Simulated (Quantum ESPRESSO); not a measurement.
# BP (F-43m): potentials for phonons, part 2 of 3

Wanted: the same phonon run on BP (F-43m) at several levels.

Quantum ESPRESSO 7.5; DFT LDA, scalar-relativistic, plane waves, PseudoDojo norm-conserving pseudopotentials.

So far. Step 2 (A first look): A gap of 1.3 eV opens on this mesh, so the crystal is taken as an insulator; the start stands at -5.5 GPa. Step 4 (Ground state): The cell stands at -0.044 GPa, close enough for phonons.

### 5. Linear response at Γ

At q = 0 one unit cell holds all displacements; symmetry groups them into irreducible representations that are solved one by one. The response to a field gives ε∞ and the Born charges, which polar modes need.

File ph.in:

```
phonons
 &inputph
    prefix='x',
    outdir='./tmp',
    fildyn='g.dyn',
    tr2_ph=1.0d-18,
    epsil=.true.,
 /
0.000000000000 0.000000000000 0.000000000000
```

Command:

```console
$ OMP_NUM_THREADS=1 mpirun -n 4 ph.x -nk 4 -in ph.in > ph.out
```

The program printed:

```text
[banners, grids, parts of the stress and lines that vanish by symmetry left out]
[banner, memory and clock lines left out]
Program PHONON v.7.5

     ./tmp/x.save/

     IMPORTANT: XC functional enforced from input :
     Exchange-correlation= PW
                           (   1   4   0   0   0   0   0)
     Any further DFT definition will be discarded
     Please, verify this is what you really want

     G-vector sticks info

     Reading collected, re-writing distributed wavefunctions in ./tmp/

     Number and degeneracy of irreps per q-point
       N         xq(1)         xq(2)         xq(3)   N irreps
       1   0.000000000   0.000000000   0.000000000       2
        3   3

     Calculation of q =    0.0000000   0.0000000   0.0000000

     phonons

     bravais-lattice index     =            0
     lattice parameter (alat)  =       5.9960  a.u.
     unit-cell volume          =     152.4309 (a.u.)^3
     number of atoms/cell      =            2
     number of atomic types    =            2
     kinetic-energy cut-off    =      76.0000  Ry
     charge density cut-off    =     304.0000  Ry
     convergence threshold     =      1.0E-18
     beta                      =       0.7000
     number of iterations used =            4
     Exchange-correlation= PW
                           (   1   4   0   0   0   0   0)

     celldm(1)=    5.99601  celldm(2)=    0.00000  celldm(3)=    0.00000
     celldm(4)=    0.00000  celldm(5)=    0.00000  celldm(6)=    0.00000

     crystal axes: (cart. coord. in units of alat)
               a(1) = (  0.0000  0.7071  0.7071 )
               a(2) = (  0.7071  0.0000  0.7071 )
               a(3) = (  0.7071  0.7071  0.0000 )

     reciprocal axes: (cart. coord. in units 2 pi/alat)
               b(1) = ( -0.7071  0.7071  0.7071 )
               b(2) = (  0.7071 -0.7071  0.7071 )
               b(3) = (  0.7071  0.7071 -0.7071 )

     Atoms inside the unit cell:

     Cartesian axes

     site n.  atom      mass           positions (alat units)
        1  B      10.8100   tau(    1) = (    0.00000    0.00000    0.00000  )
        2  P      30.9738   tau(    2) = (    0.35355    0.35355    0.35355  )

     Computing dynamical matrix for
                    q = (   0.0000000   0.0000000   0.0000000 )

     25 Sym.Ops. (with q -> -q+G )

     G cutoff =  276.8466  (  13635 G-vectors)     FFT grid: ( 36, 36, 36)
     number of k points=    29
                       cart. coord. in units 2pi/alat
        k(    1) = (   0.0000000   0.0000000   0.0000000), wk =   0.0039062
        k(    2) = (   0.0883883   0.0883883  -0.0883883), wk =   0.0312500
        k(    3) = (   0.1767767   0.1767767  -0.1767767), wk =   0.0312500
        [... further k-points left out ...]

     PseudoPot. # 1 for B  read from file:
     ./pseudo/B.upf
     Pseudo is Norm-conserving + core correction, Zval =  3.0
     Using radial grid of 1498 points,  4 beta functions with:
                l(1) =   0
                l(2) =   0
                l(3) =   1
                l(4) =   1

     PseudoPot. # 2 for P  read from file:
     ./pseudo/P.upf
     Pseudo is Norm-conserving + core correction, Zval =  5.0
     Using radial grid of 1298 points,  6 beta functions with:
                l(1) =   0
                l(2) =   0
                l(3) =   1
                l(4) =   1
                l(5) =   2
                l(6) =   2

     Mode symmetry, T_d (-43m)  point group:

     Electric field:
     Dielectric constant
     Born effective charges as d Force / d E

     Atomic displacements:
     There are    2 irreducible representations

     Representation     1      3 modes -  To be done

     Representation     2      3 modes -  To be done

     Alpha used in Ewald sum =   2.8000

     Electric Fields Calculation

      iter #   1   av.it.:   6.8
      thresh= 1.000E-02 alpha_mix =  0.700 |ddv_scf|^2 =  1.165E-07

      iter #   2   av.it.:  11.5
      thresh= 3.413E-05 alpha_mix =  0.700 |ddv_scf|^2 =  2.155E-09

      iter #   3   av.it.:  11.7
      thresh= 4.642E-06 alpha_mix =  0.700 |ddv_scf|^2 =  4.943E-11

      iter #   4   av.it.:  11.8
      thresh= 7.031E-07 alpha_mix =  0.700 |ddv_scf|^2 =  2.397E-13

      iter #   5   av.it.:  11.2
      thresh= 4.896E-08 alpha_mix =  0.700 |ddv_scf|^2 =  1.184E-14

      iter #   6   av.it.:  11.3
      thresh= 1.088E-08 alpha_mix =  0.700 |ddv_scf|^2 =  4.797E-17

      iter #   7   av.it.:  11.5
      thresh= 6.926E-10 alpha_mix =  0.700 |ddv_scf|^2 =  1.060E-18

      iter #   8   av.it.:  11.6
      thresh= 1.030E-10 alpha_mix =  0.700 |ddv_scf|^2 =  3.017E-21

     End of electric fields calculation

          Dielectric constant in cartesian axis

          (       9.460632015      -0.000000000       0.000000000 )
          (      -0.000000000       9.460632015       0.000000000 )
          (       0.000000000      -0.000000000       9.460632015 )

          Effective charges (d Force / dE) in cartesian axis without acoustic sum rule applied (asr)

           atom    1  B     Mean Z*:       -0.67681
      Ex  (       -0.67681        0.00000       -0.00000 )
      Ey  (        0.00000       -0.67681        0.00000 )
      Ez  (       -0.00000        0.00000       -0.67681 )
           atom    2  P     Mean Z*:        0.60370
      Ex  (        0.60370        0.00000       -0.00000 )
      Ey  (        0.00000        0.60370        0.00000 )
      Ez  (       -0.00000        0.00000        0.60370 )

          Effective charges Sum: Mean:       -0.07311
             -0.07311        0.00000       -0.00000
              0.00000       -0.07311        0.00000
             -0.00000        0.00000       -0.07311

          Effective charges (d Force / dE) in cartesian axis with asr applied:
           atom    1  B     Mean Z*:       -0.64025
      E*x (       -0.64025        0.00000        0.00000 )
      E*y (        0.00000       -0.64025       -0.00000 )
      E*z (       -0.00000       -0.00000       -0.64025 )
           atom    2  P     Mean Z*:        0.64025
      E*x (        0.64025       -0.00000       -0.00000 )
      E*y (       -0.00000        0.64025        0.00000 )
      E*z (        0.00000        0.00000        0.64025 )

     Representation #   1 modes #   1   2   3

     Self-consistent Calculation

      iter #   1   av.it.:   6.7
      thresh= 1.000E-02 alpha_mix =  0.700 |ddv_scf|^2 =  4.142E-08

      iter #   2   av.it.:  11.8
      thresh= 2.035E-05 alpha_mix =  0.700 |ddv_scf|^2 =  9.455E-10

      iter #   3   av.it.:  11.7
      thresh= 3.075E-06 alpha_mix =  0.700 |ddv_scf|^2 =  6.052E-11

      iter #   4   av.it.:  11.5
      thresh= 7.779E-07 alpha_mix =  0.700 |ddv_scf|^2 =  1.535E-13

      iter #   5   av.it.:  11.6
      thresh= 3.917E-08 alpha_mix =  0.700 |ddv_scf|^2 =  5.681E-15

      iter #   6   av.it.:  12.0
      thresh= 7.537E-09 alpha_mix =  0.700 |ddv_scf|^2 =  1.393E-17

      iter #   7   av.it.:  11.9
      thresh= 3.732E-10 alpha_mix =  0.700 |ddv_scf|^2 =  5.841E-19

     End of self-consistent calculation

     Convergence has been achieved

     Representation #   2 modes #   4   5   6

     Self-consistent Calculation

      iter #   1   av.it.:   6.9
      thresh= 1.000E-02 alpha_mix =  0.700 |ddv_scf|^2 =  4.175E-08

      iter #   2   av.it.:  12.0
      thresh= 2.043E-05 alpha_mix =  0.700 |ddv_scf|^2 =  1.656E-10

      iter #   3   av.it.:  11.8
      thresh= 1.287E-06 alpha_mix =  0.700 |ddv_scf|^2 =  1.003E-11

      iter #   4   av.it.:  12.0
      thresh= 3.167E-07 alpha_mix =  0.700 |ddv_scf|^2 =  6.929E-14

      iter #   5   av.it.:  12.0
      thresh= 2.632E-08 alpha_mix =  0.700 |ddv_scf|^2 =  1.674E-15

      iter #   6   av.it.:  12.1
      thresh= 4.091E-09 alpha_mix =  0.700 |ddv_scf|^2 =  7.074E-18

      iter #   7   av.it.:  11.7
      thresh= 2.660E-10 alpha_mix =  0.700 |ddv_scf|^2 =  2.755E-19

     End of self-consistent calculation

     Convergence has been achieved

     Number of q in the star =    1
     List of q in the star:
          1   0.000000000   0.000000000   0.000000000

          Dielectric constant in cartesian axis

          (       9.460632015      -0.000000000       0.000000000 )
          (      -0.000000000       9.460632015       0.000000000 )
          (       0.000000000      -0.000000000       9.460632015 )

          Effective charges (d Force / dE) in cartesian axis without acoustic sum rule applied (asr)

           atom    1  B     Mean Z*:       -0.67681
      Ex  (       -0.67681        0.00000       -0.00000 )
      Ey  (        0.00000       -0.67681        0.00000 )
      Ez  (       -0.00000        0.00000       -0.67681 )
           atom    2  P     Mean Z*:        0.60370
      Ex  (        0.60370        0.00000       -0.00000 )
      Ey  (        0.00000        0.60370        0.00000 )
      Ez  (       -0.00000        0.00000        0.60370 )

          Effective charges Sum: Mean:       -0.07311
             -0.07311        0.00000       -0.00000
              0.00000       -0.07311        0.00000
             -0.00000        0.00000       -0.07311

          Effective charges (d Force / dE) in cartesian axis with asr applied:
           atom    1  B     Mean Z*:       -0.64025
      E*x (       -0.64025        0.00000        0.00000 )
      E*y (        0.00000       -0.64025       -0.00000 )
      E*z (       -0.00000       -0.00000       -0.64025 )
           atom    2  P     Mean Z*:        0.64025
      E*x (        0.64025       -0.00000       -0.00000 )
      E*y (       -0.00000        0.64025        0.00000 )
      E*z (        0.00000        0.00000        0.64025 )

     Diagonalizing the dynamical matrix

     q = (    0.000000000   0.000000000   0.000000000 )

 **************************************************************************
     freq (    1) =      -0.013589 [THz] =      -0.453295 [cm-1]
     freq (    2) =      -0.013589 [THz] =      -0.453295 [cm-1]
     freq (    3) =      -0.013589 [THz] =      -0.453295 [cm-1]
     freq (    4) =      24.625470 [THz] =     821.417258 [cm-1]
     freq (    5) =      24.625470 [THz] =     821.417258 [cm-1]
     freq (    6) =      24.625470 [THz] =     821.417258 [cm-1]
 **************************************************************************

     Mode symmetry, T_d (-43m)  point group:

     freq (   1-   3) =         -0.5  [cm-1]   --> T_2  G_15 P_4   I+R
     freq (   4-   6) =        821.4  [cm-1]   --> T_2  G_15 P_4   I+R
```

Run time: 30 s. Hardware: 4 MPI ranks of Arm Neoverse V1, shared host.

Numbers from this step:

| Item | Value |
| --- | --- |
| miss of the charge sum rule | 0.07311 e |
| largest acoustic frequency at the zone centre before the sum rule | -0.45 cm⁻¹ |
| highest optical zone-centre mode (no LO-TO term) | 821.4 cm⁻¹ |
| lowest optical zone-centre mode | 821.4 cm⁻¹ |
| mean high-frequency dielectric constant | 9.461 |
| largest Born charge in size (third of the trace) | 0.6768 e |

Born charge (rows field, columns displacement), before the sum rule (e), principal values of the symmetric part by kind of site:

| atom | atoms with these values | low | middle | high | mean |
| --- | --- | --- | --- | --- | --- |
| B1 | 1 | -0.6768 | -0.6768 | -0.6768 | -0.6768 |
| P2 | 1 | 0.6037 | 0.6037 | 0.6037 | 0.6037 |

In full for P2:

```
0.6037 0.0000 0.0000
0.0000 0.6037 0.0000
0.0000 0.0000 0.6037
```

High-frequency dielectric tensor:

```
9.46 0.00 0.00
0.00 9.46 0.00
0.00 0.00 9.46
```

The acoustic modes at Γ come out as far as 0.5 cm⁻¹ from zero, where they should vanish, a small numerical error; the Born charges miss their sum rule by 0.073 e, too much: mesh or cutoff is short for the field response.

### 6. Modes with the sum rule

A rigid shift of the crystal must cost nothing, but grids and finite bases break this; the acoustic sum rule is imposed before the matrix is diagonalised again. With Born charges the intensities follow, and the static dielectric tensor.

File dynmat.in:

```
 &input
    fildyn='g.dyn',
    asr='simple',
    fileig='dynmat.eig',
    lperm=.true.,
 /
```

Command:

```console
$ dynmat.x -in dynmat.in > dynmat.out
```

The program printed:

```text
[banner, memory and clock lines left out]
Program DYNMAT v.7.5

     Reading Dynamical Matrix from file g.dyn
     ...Force constants read
     ...epsilon and Z* read
     A direction for q was not specified:TO-LO splitting will be absent

     Polarizability (A^3 units)
     multiply by 0.261766 for Clausius-Mossotti correction
        15.207905   -0.000000    0.000000
        -0.000000   15.207905   -0.000000
         0.000000    0.000000   15.207905

     IR activities are in (D/A)^2/amu units

# mode   [cm-1]    [THz]      IR
    1     -0.00   -0.0000    0.0000
    2      0.00    0.0000    0.0000
    3      0.00    0.0000    0.0000
    4    821.42   24.6255    1.1802
    5    821.42   24.6255    1.1802
    6    821.42   24.6255    1.1802

Electronic dielectric permittivity tensor (relative, adimensional)
         9.460632   -0.000000    0.000000
        -0.000000    9.460632   -0.000000
         0.000000    0.000000    9.460632

 ... with zone-center polar mode contributions
         9.625793    0.000000    0.000000
         0.000000    9.625793    0.000000
         0.000000    0.000000    9.625793
```

Wall time 0.45 s (1 thread).

This step gave:

```yaml
mean_static_dielectric_constant: 9.626
```

Unit eigenvectors of the mass-weighted matrix after the sum rule; no LO-TO term. The modes at Γ (shares of kinetic energy by element, %):

| mode | frequency (cm⁻¹) | symmetry | B % | P % |
| --- | --- | --- | --- | --- |
| 1 | 0.0 | acoustic | 26 | 74 |
| 2 | 0.0 | acoustic | 26 | 74 |
| 3 | 0.0 | acoustic | 26 | 74 |
| 4 | 821.4 | T2 | 74 | 26 |
| 5 | 821.4 | T2 | 74 | 26 |
| 6 | 821.4 | T2 | 74 | 26 |

Displacements in mode 5 (821.4 cm⁻¹), the largest set to 1:
```
B1   0.00  0.00  1.00
P2   0.00  0.00 -0.35
```

Degenerate modes summed, no LO-TO term. Lines of the infrared spectrum (strongest = 100):

| position (cm⁻¹) | lines merged | label | IR intensity, relative |
| --- | --- | --- | --- |
| 821 | 3 | T2 | 100 |

Static dielectric tensor (ions relaxed, fixed cell):

```
9.63 0.00 0.00
0.00 9.63 0.00
0.00 0.00 9.63
```

The rule moves no optical mode by more than 0.1 cm⁻¹.

### 7. Modes along a direction of q (1 0 0)

A longitudinal polar mode sets up a macroscopic field that stiffens it; the term hangs on the direction from which q goes to zero.

File dynmat.in:

```
 &input
    fildyn='g.dyn',
    asr='simple',
    fileig='dynmat.eig',
    q(1)=1.0,
    q(2)=0.0,
    q(3)=0.0,
 /
```

Command:

```console
$ dynmat.x -in dynmat.in > dynmat.out
```

The program printed:

```text
[banner, memory and clock lines left out]
Program DYNMAT v.7.5

     Reading Dynamical Matrix from file g.dyn
     ...Force constants read
     ...epsilon and Z* read

     Polarizability (A^3 units)
     multiply by 0.261766 for Clausius-Mossotti correction
        15.207905   -0.000000    0.000000
        -0.000000   15.207905   -0.000000
         0.000000    0.000000   15.207905

     IR activities are in (D/A)^2/amu units

# mode   [cm-1]    [THz]      IR
    1      0.00    0.0000    0.0000
    2      0.00    0.0000    0.0000
    3      0.00    0.0000    0.0000
    4    821.42   24.6255    1.1802
    5    821.42   24.6255    1.1802
    6    828.56   24.8395    1.1802
```

Run time: 0.45 s. Hardware: 1 thread.

Numbers from this step:

| Quantity | Value |
| --- | --- |
| highest mode moved by the LO-TO term | 828.6 cm⁻¹ |

Zone-centre frequencies as printed; negative means imaginary. Modes:

| mode | frequency (cm⁻¹) |
| --- | --- |
| 1 | 0 |
| 2 | 0 |
| 3 | 0 |
| 4 | 821.4 |
| 5 | 821.4 |
| 6 | 828.6 |

The field moves one mode, from 821 to 829 cm⁻¹; the others stay.

### 8. Relaxing the cell and atoms, LDA, GBRV ultrasoft

Each level has its own equilibrium cell, and frequencies belong to that cell.

The potential files change with the level, under the same file names as before.

This step: DFT LDA, scalar-relativistic, plane waves, GBRV ultrasoft pseudopotentials (Quantum ESPRESSO 7.5).

File relax.in:

```
 &control
    calculation='vc-relax',
    prefix='x',
    outdir='./tmp',
    pseudo_dir='./pseudo',
    tprnfor=.true.,
    tstress=.true.,
    forc_conv_thr=2.0d-05,
    etot_conv_thr=1.0d-07,
    nstep=40,
 /
 &system
    ibrav=0,
    nat=2,
    ntyp=2,
    ecutwfc=48,
    ecutrho=288.0,
    occupations='fixed',
    nbnd=6,
 /
 &electrons
    conv_thr=1.0d-11,
    mixing_beta=0.7,
    electron_maxstep=100,
 /
 &ions
 /
 &cell
    press_conv_thr=0.2,
 /
ATOMIC_SPECIES
 B      10.8100  B.upf
 P      30.9738  P.upf
CELL_PARAMETERS angstrom
     0.000000000    2.243617474    2.243617474
     2.243617474    0.000000000    2.243617474
     2.243617474    2.243617474    0.000000000
ATOMIC_POSITIONS crystal
 B      0.000000000   0.000000000   0.000000000
 P      0.250000000   0.250000000   0.250000000
K_POINTS automatic
 10 10 10 0 0 0
```

Command:

```console
$ OMP_NUM_THREADS=1 mpirun -n 4 pw.x -nk 4 -in relax.in > relax.out
```

The program printed:

```text
[banners, grids, parts of the stress and lines that vanish by symmetry left out]
[banner, memory and clock lines left out]
Program PWSCF v.7.5

[...]
kinetic-energy cutoff     =      48.0000  Ry
     charge density cutoff     =     288.0000  Ry
     scf convergence threshold =      1.0E-11
[...]
energy convergence thresh.=      1.0E-07
     force convergence thresh. =      2.0E-05
     press convergence thresh. =      2.0E-01
     Exchange-correlation=  SLA  PZ   NOGX NOGC
                           (   1   1   0   0   0   0   0)
[...]
24 Sym. Ops. (no inversion) found
[...]
number of k points=    47
[...]
End of self-consistent calculation
[...]
highest occupied, lowest unoccupied level (ev):     9.4748   10.6206
!    total energy              =     -22.01044622 Ry
[...]
convergence has been achieved in  15 iterations
[...]
charge density cutoff     =     288.0000  Ry
     scf convergence threshold =      1.0E-13
[...]
press convergence thresh. =      2.0E-01
     Exchange-correlation=  SLA  PZ   NOGX NOGC
                           (   1   1   0   0   0   0   0)
[...]
24 Sym. Ops. (no inversion) found
[...]
number of k points=    47
[...]
c_bands:  1 eigenvalues not converged
[...]
End of self-consistent calculation
[...]
highest occupied, lowest unoccupied level (ev):     9.4201   10.5707
!    total energy              =     -22.01046205 Ry
[...]
convergence has been achieved in  13 iterations
[...]
atom    1 type  1   force =     0.00000000    0.00000000    0.00000000
     atom    2 type  2   force =     0.00000000    0.00000000    0.00000000
     Total force =     0.000000     Total SCF correction =     0.000000
[...]
total   stress  (Ry/bohr**3)                   (kbar)     P=       -0.01
[...]
XML data file, charge density, pseudopotentials, collected wavefunctions
```

Run time: 9.7 s. Hardware: 4 MPI ranks; 38 s of CPU time.

The steps of the relaxation:

| step | energy less that of the first step (eV) | largest force (eV/Å) | pressure (GPa) | volume (Å³) |
| --- | --- | --- | --- | --- |
| 1 | 0.0000 | 0.0000 | 0.70 | 22.59 |
| 2 | -0.0002 | 0.0000 | 0.07 | 22.67 |
| 3 | -0.0002 | 0.0000 | 0.00 | 22.68 |
| 4 | -0.0002 | 0.0000 | 0.00 | 22.68 |
| 5 | -0.0002 | 0.0000 | 0.00 | 22.68 |

| conventional cell, symmetrised | before | after | change |
| --- | --- | --- | --- |
| a (Å) | 4.487 | 4.493 | +0.1 % |
| b (Å) | 4.487 | 4.493 | +0.1 % |
| c (Å) | 4.487 | 4.493 | +0.1 % |
| volume (Å³/atom) | 11.29 | 11.34 | +0.4 % |

The relaxed structure:

```
CELL_PARAMETERS angstrom
0.00000 2.24658 2.24658
2.24658 0.00000 2.24658
2.24658 2.24658 0.00000
ATOMIC_POSITIONS crystal
B 0.00000 0.00000 0.00000
P 0.25000 0.25000 0.25000
```

Read from the output:

```yaml
volume_per_atom: 11.34 Å³
pressure: -0.001 GPa
gap_on_the_k_mesh: 1.151 eV
```

The volume changes by +0.4 % from the cell with which this run began.

[end of part 2 of 3]

[Host names and launcher messages were left out of these logs when they were recorded.]

[Logs are printed without paths, hosts, clocks, repeated set-up lines and the standing remarks that a program may print on its own settings, such as how far it seeks lower states.]

[Hosts, paths, dates, database ids (printed as entryN), source tags and the programs' standing remarks are cut or masked in the printed files.]
